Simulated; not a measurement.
**F_i (4-fold void) in BaSnF6 (R-3), charge 0**

Wanted: the geometry of F_i (4-fold void) at charge 0 in BaSnF6 (R-3), and the states that it brings. We take a cell of 64 host atoms with 1 F put in.

Calculated with an electronic-structure code; plane-wave PAW DFT, PBEsol; relaxation and single points of a defect supercell.

### 1. The structure

The cell holds 65 atoms: 8 Ba, 8 Sn and 49 F. Cell: a = 9.874 Å, b = 9.874 Å, c = 9.874 Å, α = 97.5°, β = 97.5°, γ = 97.5°. It derives from BaSnF6 (space group R-3). Nearest the centre at fractional (0.116, 0.167, 0.471): F65 at 0.00 Å, F16 at 1.90 Å, F3 at 1.94 Å, Ba9 at 1.96 Å, F12 at 1.99 Å, F37 at 2.23 Å, F6 at 2.28 Å, Sn2 at 2.84 Å.

As a file:

```xyz
65
Lattice="7.4210 4.2845 4.9054 -7.4210 4.2845 4.9054 0.0000 -8.5691 4.9054" Properties=species:S:1:pos:R:3 pbc="T T T"
Ba    0.0000    0.0000    0.0000
Sn    0.0000    0.0000    3.6791
F     0.3280   -1.5173    2.4463
F     1.1500    1.0427    2.4463
F     1.4780   -0.4746    4.9118
F    -1.1500   -1.0427    4.9118
F    -0.3280    1.5173    4.9118
F    -1.4780    0.4746    2.4463
Ba    0.0000   -4.2845    2.4527
Sn    0.0000   -4.2845    6.1318
F     0.3280   -5.8018    4.8990
F     1.1500   -3.2418    4.8990
F     1.4780   -4.7591    7.3646
F    -1.1500   -5.3272    7.3646
F    -0.3280   -2.7673    7.3646
F    -1.4780   -3.8100    4.8990
Ba   -3.7105    2.1423    2.4527
Sn   -3.7105    2.1423    6.1318
F    -3.3825    0.6250    4.8990
F    -2.5605    3.1850    4.8990
F    -2.2325    1.6677    7.3646
F    -4.8605    1.0996    7.3646
F    -4.0385    3.6596    7.3646
F    -5.1885    2.6168    4.8990
Ba   -3.7105   -2.1423    4.9054
Sn   -3.7105   -2.1423    8.5845
F    -3.3825   -3.6596    7.3518
F    -2.5605   -1.0996    7.3518
F    -2.2325   -2.6168    9.8173
F    -4.8605   -3.1850    9.8173
F    -4.0385   -0.6250    9.8173
F    -5.1885   -1.6677    7.3518
Ba    3.7105    2.1423    2.4527
Sn    3.7105    2.1423    6.1318
F     4.0385    0.6250    4.8990
F     4.8605    3.1850    4.8990
F     5.1885    1.6677    7.3646
F     2.5605    1.0996    7.3646
F     3.3825    3.6596    7.3646
F     2.2325    2.6168    4.8990
Ba    3.7105   -2.1423    4.9054
Sn    3.7105   -2.1423    8.5845
F     4.0385   -3.6596    7.3518
F     4.8605   -1.0996    7.3518
F     5.1885   -2.6168    9.8173
F     2.5605   -3.1850    9.8173
F     3.3825   -0.6250    9.8173
F     2.2325   -1.6677    7.3518
Ba    0.0000    4.2845    4.9054
Sn    0.0000    4.2845    8.5845
F     0.3280    2.7673    7.3518
F     1.1500    5.3272    7.3518
F     1.4780    3.8100    9.8173
F    -1.1500    3.2418    9.8173
F    -0.3280    5.8018    9.8173
F    -1.4780    4.7591    7.3518
Ba    0.0000    0.0000    7.3582
Sn    0.0000    0.0000   11.0372
F     0.3280   -1.5173    9.8045
F     1.1500    1.0427    9.8045
F     1.4780   -0.4746   12.2700
F    -1.1500   -1.0427   12.2700
F    -0.3280    1.5173   12.2700
F    -1.4780    0.4746    9.8045
F    -0.3833   -2.8184    3.6973
```

Known beforehand: the electronic dielectric constant, (2.44, 2.44, 2.55), and the static one, (10.54, 10.54, 10.08), from a response run on this crystal (DFPT, PBEsol) at that run's own cell.

The cell's shortest repeat is 9.9 Å.

Spin is on, and the cell's moment is fixed at 1 μB.

### 2. Geometry, PBEsol

Each atom starts 0.05 Å or so off its site in a random direction. Forces are taken at one point at (¼, ¼, ¼). The electron count is odd, so at least one spin is unpaired; this run locks the moment at 1 μB.

The input, q0_M1.relax/input.yaml:

```yaml
crystal:
  lattice:
    - [3.71051528, 2.14226698, 2.45272063]
    - [-3.71051528, 2.14226698, 2.45272063]
    - [0.0, -4.28453401, 2.45272058]
  atoms:
    - { symbol: Ba, position: [0.0, 0.0, 0.0] }
    - { symbol: Sn, position: [0.5, 0.5, 0.5] }
    - { symbol: F, position: [0.25862019, 0.17021854, 0.56854978] }
    - { symbol: F, position: [0.56854978, 0.25862019, 0.17021854] }
    - { symbol: F, position: [0.82978146, 0.43145022, 0.74137981] }
    - { symbol: F, position: [0.43145022, 0.74137981, 0.82978146] }
    - { symbol: F, position: [0.74137981, 0.82978146, 0.43145022] }
    - { symbol: F, position: [0.17021854, 0.56854978, 0.25862019] }
  supercell: [2, 2, 2]
  defects:
    - { interstitial: { symbol: F, position: [0.11578, 0.167432, 0.470505] } }
basis:
  ecutwfc: 420
  xc_grid: 2
hamiltonian:
  xc: pbesol
kpoints:
  mp_grid: { grid: [1, 1, 1], shift: [0.25, 0.25, 0.25] }
magnetization:
  spin_polarized: true
  initial_magnetization: 1
  spin_locking: { lock_magnetization: hard }
scf:
  occupations: { method: fixed }
  max_iter: 100
output:
  forces: true
  charged_corrections:
    epsilon: [2.44, 2.44, 2.55]
    static_epsilon: [10.54, 10.54, 10.08]
relax:
  f_tol: 0.02
  max_steps: 80
  random_displacement: { amplitude: 0.05, seed: 4570 }
checkpoint:
  write: "../q0_M1.relax.run"
  compress: false
  write_wavefunctions: true
  write_every: 100000
```

Command:

```sh
$ dft run input.yaml --threads 4 --pin off --max-ram 7536MiB --backend cpu --events-out ev --progress --plain --runs-dir out
```

Numbers of over 12 decimals in the logs are rounded to 6 here.

The program printed:

```text
[... repeated set-up lines and file paths are left out, and long positions are rounded to six places ...]
Engine: dft, aarch64-unknown-linux-gnu
Pseudopotentials: kind: paw
Pseudopotential: Ba, paw, valence charge 10, recommended cutoff 420 eV (normal), Ba.paw
Pseudopotential: Sn, paw, valence charge 14, recommended cutoff 420 eV (normal), Sn.paw
Pseudopotential: F, paw, valence charge 7, recommended cutoff 420 eV (normal), F.paw
Functional definition: PBEsol
  exchange = pbesol_x
  correlation = pbesol_c
Crystal: 65 atoms, lattice volume = 935.830 Å³
Basis set: ecut = 420 eV, 18341 PW (Γ), exchange–correlation on 144×144×144 points (8 copies of the dense FFT grid, shifted against one another)
Bands: 333, of which v1, the nominal top of the filled ones, is band 268 counted from 1 (267 counted from 0)
Symmetry: 1 space group operations
k-points: 1
Non-local potential: Ba, projectors of the file, l = 0: 3, l = 1: 2, l = 2: 2, l = 3: 2
Non-local potential: Sn, projectors of the file, l = 0: 2, l = 1: 2, l = 2: 2, l = 3: 2
Non-local potential: F, projectors of the file, l = 0: 2, l = 1: 2, l = 2: 1
PAW form: soft (Blöchl's): semilocal exchange-correlation on the pseudo side does not see the compensation charge
PAW frozen core: Ba, regenerated for the run's functional, and the local potential with it (the file was generated under x = pbe(κ = 0.804, μ = 0.219515), c = pbe(β = 0.066725))
PAW frozen core: Sn, regenerated for the run's functional, and the local potential with it (the file was generated under x = pbe(κ = 0.804, μ = 0.219515), c = pbe(β = 0.066725))
PAW frozen core: F, regenerated for the run's functional, and the local potential with it (the file was generated under x = pbe(κ = 0.804, μ = 0.219515), c = pbe(β = 0.066725))
PAW one-centre angular grid: Ba, 194 points (default); XC on 64 Gauss nodes
PAW one-centre angular grid: Sn, 590 points (default); XC on 64 Gauss nodes
PAW one-centre angular grid: F, 110 points (default); XC on 64 Gauss nodes
Initial density: superposition of atomic densities (chi_scale 0.1, normalization cell, long waves kept (reshape's long-wave potential 0.19 eV rms))
Starting moments: Σ|m| = 1 μB on 65 of 65 sites
Initial wavefunctions: pseudopotential atomic-orbital guess
Functional: x = pbesol(κ = 0.804, μ = 0.123457), c = pbesol(β = 0.046)
SCF iter   1: F=—  HF=-133813.925172 eV  |F-HF|=—  |Δ(HF+E_count)|=         —  Δρ=5.72e-2 (↑5.37e-2 ↓5.72e-2)  dr2=1.03e2  dr2_m=7.65e-1  M=1.000 μB ∫|m|=1.095 μB  β_m=0.30  ethr=3.10e-3  ⟨swp⟩=6.0  Hψ=2518  notcnv=0  defer=122
preconditioner: auto → Resta (q_TF=auto, 2.486 Å⁻¹)  ε∞=3.7  [insulator: Δε(μ)=1.176 eV  Ē_g=16.710 eV  n_scr=230 (ndim 8)  ℏωp=27.7 eV  f_vac=0.000  ε∞_Penn≈3.7]
spin=Collinear: Resta preconditioning applied to the charge; magnetization (m = ρ↑ − ρ↓) channel mixes plain (no charge-response kernel on spin).
SCF iter   2: F=—  HF=-133790.390322 eV  |F-HF|=—  |Δ(HF+E_count)|=    2.35e1  Δρ=2.83e-2 (↑2.59e-2 ↓2.83e-2)  dr2=3.15e1  dr2_m=5.34e-1  M=1.000 μB ∫|m|=1.181 μB  β_m=0.44  ethr=3.10e-3  ⟨swp⟩=4.0  Hψ=1254  notcnv=0  defer=119
SCF iter   3: F=—  HF=-133779.806329 eV  |F-HF|=—  |Δ(HF+E_count)|=    1.06e1  Δρ=1.10e-2 (↑9.86e-3 ↓1.10e-2)  dr2=6.60e0  dr2_m=1.20e-1  M=1.000 μB ∫|m|=1.102 μB  β_m=0.61  ethr=3.10e-3  ⟨swp⟩=3.0  Hψ=1161  notcnv=0  defer=126
SCF iter   4: F=—  HF=-133776.884725 eV  |F-HF|=—  |Δ(HF+E_count)|=    2.92e0  Δρ=4.93e-3 (↑3.60e-3 ↓4.93e-3)  dr2=5.59e-1  dr2_m=1.21e-2  M=1.000 μB ∫|m|=1.094 μB  β_m=0.64  ethr=1.23e-3  ⟨swp⟩=3.0  Hψ=1193  notcnv=0  defer=126
SCF iter   5: F=—  HF=-133776.844061 eV  |F-HF|=—  |Δ(HF+E_count)|=   4.07e-2  Δρ=3.30e-3 (↑1.98e-3 ↓3.30e-3)  dr2=1.98e-1  dr2_m=8.55e-3  M=1.000 μB ∫|m|=1.094 μB  β_m=0.65  ethr=1.04e-4  ⟨swp⟩=3.0  Hψ=1260  notcnv=0  defer=127
SCF iter   6: F=—  HF=-133776.841938 eV  |F-HF|=—  |Δ(HF+E_count)|=   2.12e-3  Δρ=1.51e-3 (↑1.27e-3 ↓1.51e-3)  dr2=5.55e-2  dr2_m=9.73e-4  M=1.000 μB ∫|m|=1.096 μB  β_m=0.60  ethr=3.71e-5  ⟨swp⟩=3.0  Hψ=1088  notcnv=0  defer=127
SCF iter   7: F=—  HF=-133776.837673 eV  |F-HF|=—  |Δ(HF+E_count)|=   4.26e-3  Δρ=5.27e-4 (↑3.40e-4 ↓5.27e-4)  dr2=6.27e-3  dr2_m=2.73e-4  M=1.000 μB ∫|m|=1.095 μB  β_m=0.62  ethr=1.04e-5  ⟨swp⟩=3.0  Hψ=1095  notcnv=0  defer=127
SCF iter   8: F=—  HF=-133776.839553 eV  |F-HF|=—  |Δ(HF+E_count)|=   1.88e-3  Δρ=2.32e-4 (↑1.52e-4 ↓2.32e-4)  dr2=9.91e-4  dr2_m=3.75e-5  M=1.000 μB ∫|m|=1.094 μB  β_m=0.59  ethr=1.17e-6  ⟨swp⟩=2.0  Hψ=1238  notcnv=0  defer=127
SCF iter   9: F=—  HF=-133776.839880 eV  |F-HF|=—  |Δ(HF+E_count)|=   3.27e-4  Δρ=7.11e-5 (↑5.69e-5 ↓7.11e-5)  dr2=9.96e-5  dr2_m=5.86e-6  M=1.000 μB ∫|m|=1.094 μB  β_m=0.67  ethr=1.85e-7  ⟨swp⟩=2.0  Hψ=1090  notcnv=0  defer=127
SCF iter  10: F=—  HF=-133776.840001 eV  |F-HF|=—  |Δ(HF+E_count)|=   1.21e-4  Δρ=2.76e-5 (↑2.62e-5 ↓2.76e-5)  dr2=1.74e-5  dr2_m=4.23e-7  M=1.000 μB ∫|m|=1.094 μB  β_m=0.64  ethr=1.86e-8  ⟨swp⟩=2.0  Hψ=1078  notcnv=0  defer=127
SCF iter  11: F=-133776.840012 eV  HF=-133776.840011 eV  |F-HF|=1.02e-6  |Δ(HF+E_count)|=   9.77e-6  Δρ=8.55e-6 (↑7.65e-6 ↓8.55e-6)  dr2=1.77e-6  dr2_m=4.73e-8  M=1.000 μB ∫|m|=1.094 μB  ethr=1.87e-9  ⟨swp⟩=4.0  Hψ=2035  notcnv=0
SCF 1 converged in 11 iterations: F = -133776.840012 eV  dr2 = 1.77e-6
  greatest PAW one-centre occupation: 0.998 electrons in one spin orbital (limit 2), on the Sn atom at site 57 (counted from 0), in its partial waves of l = 2
relax step   1: F+E_penalty+E_count = -133776.84001179 eV  Δ(F+E_penalty+E_count) = +0.000e0 eV  max|allowed force component| = 6.082e0 eV/Å  Δτ_max = 0.0000 Å  (11 SCF iters, dr2 threshold 1.00e-5 eV, accepted)
[... the SCF cycles and remarks between the steps are left out from here to the last step ...]
relax step   2: F+E_penalty+E_count = -133779.14613407 eV  Δ(F+E_penalty+E_count) = -2.306e0 eV  max|allowed force component| = 1.438e0 eV/Å  Δτ_max = 0.1947 Å  (7 SCF iters, dr2 threshold 1.00e-4 eV, accepted)
relax step   3: F+E_penalty+E_count = -133779.92545429 eV  Δ(F+E_penalty+E_count) = -7.793e-1 eV  max|allowed force component| = 3.269e-1 eV/Å  Δτ_max = 0.1949 Å  (6 SCF iters, dr2 threshold 1.00e-4 eV, accepted)
relax step   4: F+E_penalty+E_count = -133780.03012364 eV  Δ(F+E_penalty+E_count) = -1.047e-1 eV  max|allowed force component| = 3.642e-1 eV/Å  Δτ_max = 0.1812 Å  (9 SCF iters, dr2 threshold 6.68e-6 eV, accepted)
relax step   5: F+E_penalty+E_count = -133780.11264900 eV  Δ(F+E_penalty+E_count) = -8.253e-2 eV  max|allowed force component| = 2.697e-1 eV/Å  Δτ_max = 0.0691 Å  (8 SCF iters, dr2 threshold 8.29e-6 eV, accepted)
relax step   6: F+E_penalty+E_count = -133780.17833778 eV  Δ(F+E_penalty+E_count) = -6.569e-2 eV  max|allowed force component| = 3.070e-1 eV/Å  Δτ_max = 0.2000 Å  (8 SCF iters, dr2 threshold 3.99e-5 eV, accepted)
relax step   7: F+E_penalty+E_count = -133780.21519285 eV  Δ(F+E_penalty+E_count) = -3.686e-2 eV  max|allowed force component| = 2.131e-1 eV/Å  Δτ_max = 0.1019 Å  (7 SCF iters, dr2 threshold 5.17e-5 eV, accepted)
relax step   8: F+E_penalty+E_count = -133780.28641158 eV  Δ(F+E_penalty+E_count) = -7.122e-2 eV  max|allowed force component| = 2.209e-1 eV/Å  Δτ_max = 0.2000 Å  (9 SCF iters, dr2 threshold 2.19e-5 eV, accepted)
relax step   9: F+E_penalty+E_count = -133780.29545501 eV  Δ(F+E_penalty+E_count) = -9.043e-3 eV  max|allowed force component| = 3.259e-1 eV/Å  Δτ_max = 0.2000 Å  (9 SCF iters, dr2 threshold 2.35e-5 eV, accepted)
relax step  10: F+E_penalty+E_count = -133780.30720296 eV  Δ(F+E_penalty+E_count) = -1.175e-2 eV  max|allowed force component| = 3.252e-1 eV/Å  Δτ_max = 0.1385 Å  (7 SCF iters, dr2 threshold 1.00e-4 eV, accepted)
relax step  11: F+E_penalty+E_count = -133780.32008844 eV  Δ(F+E_penalty+E_count) = -1.289e-2 eV  max|allowed force component| = 1.855e-1 eV/Å  Δτ_max = 0.2000 Å  (7 SCF iters, dr2 threshold 1.00e-4 eV, accepted)
relax step  12: F+E_penalty+E_count = -133780.32377765 eV  Δ(F+E_penalty+E_count) = -3.689e-3 eV  max|allowed force component| = 6.217e-2 eV/Å  Δτ_max = 0.0501 Å  (6 SCF iters, dr2 threshold 1.12e-5 eV, accepted)
relax step  13: F+E_penalty+E_count = -133780.32714240 eV  Δ(F+E_penalty+E_count) = -3.365e-3 eV  max|allowed force component| = 3.043e-2 eV/Å  Δτ_max = 0.0460 Å  (8 SCF iters, dr2 threshold 4.34e-7 eV, accepted)
SCF iter   1: F=—  HF=-133780.326721 eV  |F-HF|=—  |Δ(HF+E_count)|=         —  Δρ=8.31e-4 (↑3.69e-4 ↓8.31e-4)  dr2=2.78e-3  dr2_m=1.74e-3  M=1.000 μB ∫|m|=1.106 μB  β_m=0.30  ethr=4.88e-6  ⟨swp⟩=5.0  Hψ=1449  notcnv=0  defer=127
SCF iter   2: F=—  HF=-133780.326802 eV  |F-HF|=—  |Δ(HF+E_count)|=   8.02e-5  Δρ=5.70e-4 (↑2.55e-4 ↓5.70e-4)  dr2=1.06e-3  dr2_m=8.78e-4  M=1.000 μB ∫|m|=1.106 μB  β_m=0.57  ethr=5.19e-7  ⟨swp⟩=2.0  Hψ=977  notcnv=0  defer=119
SCF iter   3: F=—  HF=-133780.327177 eV  |F-HF|=—  |Δ(HF+E_count)|=   3.76e-4  Δρ=1.81e-4 (↑8.45e-5 ↓1.81e-4)  dr2=3.87e-4  dr2_m=5.20e-5  M=1.000 μB ∫|m|=1.106 μB  β_m=0.50  ethr=1.98e-7  ⟨swp⟩=2.0  Hψ=1072  notcnv=0  defer=114
SCF iter   4: F=—  HF=-133780.327148 eV  |F-HF|=—  |Δ(HF+E_count)|=   2.95e-5  Δρ=5.15e-5 (↑2.55e-5 ↓5.15e-5)  dr2=2.39e-5  dr2_m=6.19e-6  M=1.000 μB ∫|m|=1.106 μB  β_m=0.53  ethr=7.24e-8  ⟨swp⟩=2.0  Hψ=1072  notcnv=0  defer=114
SCF iter   5: F=—  HF=-133780.327526 eV  |F-HF|=—  |Δ(HF+E_count)|=   3.78e-4  Δρ=2.29e-5 (↑1.44e-5 ↓2.29e-5)  dr2=7.81e-6  dr2_m=6.80e-7  M=1.000 μB ∫|m|=1.106 μB  β_m=0.52  ethr=4.48e-9  ⟨swp⟩=2.0  Hψ=1071  notcnv=0  defer=114
SCF iter   6: F=—  HF=-133780.327525 eV  |F-HF|=—  |Δ(HF+E_count)|=   5.87e-7  Δρ=6.69e-6 (↑4.42e-6 ↓6.69e-6)  dr2=6.59e-7  dr2_m=9.26e-8  M=1.000 μB ∫|m|=1.106 μB  β_m=0.56  ethr=1.46e-9  ⟨swp⟩=2.0  Hψ=1071  notcnv=0  defer=114
SCF iter   7: F=—  HF=-133780.327526 eV  |F-HF|=—  |Δ(HF+E_count)|=   7.28e-8  Δρ=2.56e-6 (↑1.77e-6 ↓2.56e-6)  dr2=1.33e-7  dr2_m=1.34e-8  M=1.000 μB ∫|m|=1.106 μB  β_m=0.64  ethr=1.23e-10  ⟨swp⟩=2.0  Hψ=1071  notcnv=0  defer=114
SCF iter   8: F=-133780.327526 eV  HF=-133780.327526 eV  |F-HF|=8.73e-10  |Δ(HF+E_count)|=   4.33e-8  Δρ=8.96e-7 (↑7.21e-7 ↓8.96e-7)  dr2=1.84e-8  dr2_m=8.38e-10  M=1.000 μB ∫|m|=1.106 μB  ethr=1.87e-11  ⟨swp⟩=3.0  Hψ=1736  notcnv=0
SCF 14 converged in 8 iterations: F = -133780.327526 eV  dr2 = 1.84e-8
relax step  14: F+E_penalty+E_count = -133780.32752556 eV  Δ(F+E_penalty+E_count) = -3.832e-4 eV  max|allowed force component| = 8.181e-3 eV/Å  Δτ_max = 0.0125 Å  (8 SCF iters, accepted)
NSCF: frozen V_eff on 1 k-points
the band table was solved once a step of the walk had ended and its energy, with any forces and stress, was formed, with the checks that follow a solve (2975 applications of the Hamiltonian). They found nothing against the state; [...]
SCF converged after 8 iterations
Stability checked in part: among states of this total moment the steps that led to this state did not find it unstable. No probe was made; neither looks for a lower state of another moment (fixed_total_moment; see scf.lower_state_search)
Magnetization: 1.0000 μB (268.0000 up, 267.0000 down)
Absolute magnetization: 1.1076 μB (∫|ρ↑−ρ↓|, with the PAW one-centre terms)
Spin contamination: 0.0021 ħ² per cell (⟨S²⟩ above its minimum at these occupations)
Per-site moments (μB) at R_I (Å): [(-4.2045493030435435e-5, 1.096723), (-0.00171752, 0.811252), (0.416138, 0.801878), [... 62 left out ...]
Free energy (F): -133780.327526 eV
Harris-Foulkes:  -133780.327526 eV  (|F-HF|=8.73e-10)
Internal energy: -133780.327526 eV  (E = F + TS)
E sigma→0 (E₀):  -133780.327526 eV
Fermi energy:    3.488427 (↑ 3.475981, ↓ 3.488427) eV
--- Per-component energies (eV) ---
  E_band       = -2796.443375
  E_kinetic    = 12961.083701
  E_local      = -40582.332756  (includes V_loc(G=0)·N_el)
  E_nonlocal   = 3864.255460
  E_hartree    = 17138.546126
  E_xc         = -8191.476485
  E_vxc        = -6797.535300  (∫ρ·V_xc dr)
  E_paw        = -83236.863870  (= ΣΔE_a)
  E_vpaw       = -6519.107062  (= ΣTr[D̂ρ^β])
  E_aug_tail   = 0.099219  (compensation charges beyond the density's cutoff)
  E_ewald      = -35739.208793
  E_core_change = 5.569872  (= ΣΔE_core)
  E_smearing   = -0.000000  (= −TS)
  E_closure    = -0.000000  (closes the sum)
  Σ components = -133780.327526   (vs F -133780.327526, Δ=0.00e0)
--- Forces (eV/Å), atoms counted from 1 ---
  atom   1  Ba     0.00234975    -0.00591210     0.00060355
  atom   2  Sn     0.00347897    -0.00342404    -0.00177680
  atom   3  F      0.00429237     0.00610455    -0.00438891
  [... 2 atoms left out ...]
  atom   6  F      0.00036972    -0.00140922    -0.00059107
  [... 2 atoms left out ...]
  atom   9  Ba    -0.00178926     0.00349868    -0.00417223
  atom  10  Sn     0.00125156    -0.00109982     0.00014481
  [... 1 atom left out ...]
  atom  12  F     -0.00086079     0.00081559     0.00143238
  [... 3 atoms left out ...]
  atom  16  F     -0.00017432     0.00103767    -0.00169614
  [... 5 atoms left out ...]
  atom  22  F     -0.00149409    -0.00073305     0.00079397
  [... 14 atoms left out ...]
  atom  37  F      0.00204944    -0.00012993     0.00275475
  [... 27 atoms left out ...]
  atom  65  F     -0.00818242    -0.00000487     0.00340419
  max |Σ_I F_I| component: 7.03e-5 eV/Å
--- Band table (eV) ---
  k-point 0 ↑: bands = ["-19.5511", "-19.5281", "-19.5228", "-19.4935", [... 325 left out ...] "15.0428", "15.2242", "15.2907", "15.3868"]
  k-point 0 ↓: bands = ["-19.5441", "-19.5252", "-19.5211", "-19.4909", [... 325 left out ...] "15.0480", "15.2276", "15.2922", "15.3939"]
--- Relaxed structure (14 steps of the walk, 14 accepted, 0 SCFs on fresh bases) ---
  F+E_penalty+E_count = -133780.32752556 eV   max|allowed force component| = 8.181e-3 eV/Å
  atoms:
    - { symbol: Ba, position: [-0.011798, -0.002769, -0.008308] }
    - { symbol: Sn, position: [0.256078, 0.252205, 0.250245] }
    - { symbol: F, position: [0.175402, 0.034407, 0.217618] }
    [... 2 atoms left out ...]
    - { symbol: F, position: [0.228603, 0.391133, 0.409509] }
    [... 2 atoms left out ...]
    - { symbol: Ba, position: [-0.009169, -0.006889, 0.516040] }
    - { symbol: Sn, position: [0.252300, 0.251302, 0.752297] }
    [... 1 atom left out ...]
    - { symbol: F, position: [0.291113, 0.125655, 0.594647] }
    [... 3 atoms left out ...]
    - { symbol: F, position: [0.088015, 0.283794, 0.629456] }
    [... 5 atoms left out ...]
    - { symbol: F, position: [0.209734, 0.871843, 0.412637] }
    [... 14 atoms left out ...]
    - { symbol: F, position: [0.898699, 0.222028, 0.389766] }
    [... 27 atoms left out ...]
    - { symbol: F, position: [0.119632, 0.152832, 0.367094] }
```

It took 8.2 min on 4 threads of Arm Neoverse V1, shared host; peak memory 3.4 GiB; 32 min of CPU time.

Relaxation path:

```tsv
step	energy less that of the first step (eV)	largest force component (eV/Å)
1	0.0000	6.0816
2	-2.3061	1.4385
3	-3.0854	0.3269
4	-3.1901	0.3642
5	-3.2726	0.2697
6	-3.3383	0.3070
7	-3.3752	0.2131
8	-3.4464	0.2209
9	-3.4554	0.3259
10	-3.4672	0.3252
11	-3.4801	0.1855
12	-3.4838	0.0622
13	-3.4871	0.0304
14	-3.4875	0.0082
```

The atoms that moved most (Å, from the sites as typed, ahead of the random displacement):

```tsv
atom	dx	dy	dz	length
F65	0.136	0.841	-0.560	1.019
F3	0.718	0.552	-0.349	0.970
F4	0.010	0.277	0.259	0.379
F37	-0.168	-0.205	0.046	0.269
F6	-0.057	0.190	0.138	0.241
Ba9	-0.018	-0.206	0.000	0.206
F38	-0.137	-0.009	-0.033	0.141
F8	0.097	-0.073	-0.052	0.132
```

The largest force component ends at 0.0082 eV/Å, within the tolerance of 0.02 eV/Å. The energy fell by 3.49 eV, counted from the randomly displaced start.

Neighbours of F65 at the end:

```tsv
atom	distance (Å)
F3	1.944
Sn2	2.113
F37	2.398
F6	2.417
Ba9	2.614
F12	2.697
F8	2.738
F16	2.815
```

(Continued in part 2 of 2.)

[Logs are printed without paths, hosts, clocks, repeated set-up lines and the standing remarks that a program may print on its own settings, such as how far it seeks lower states.]

[Hosts, paths, dates, database ids (printed as entryN), source tags and the programs' standing remarks are cut or masked in the printed files.]

[A defect's name tells the site on which it was built; relaxed atoms can leave that site.]

[For some hosts the program warned that the k-mesh of the response run may be too coarse for force constants and the static dielectric constant; such warnings are not shown here.]
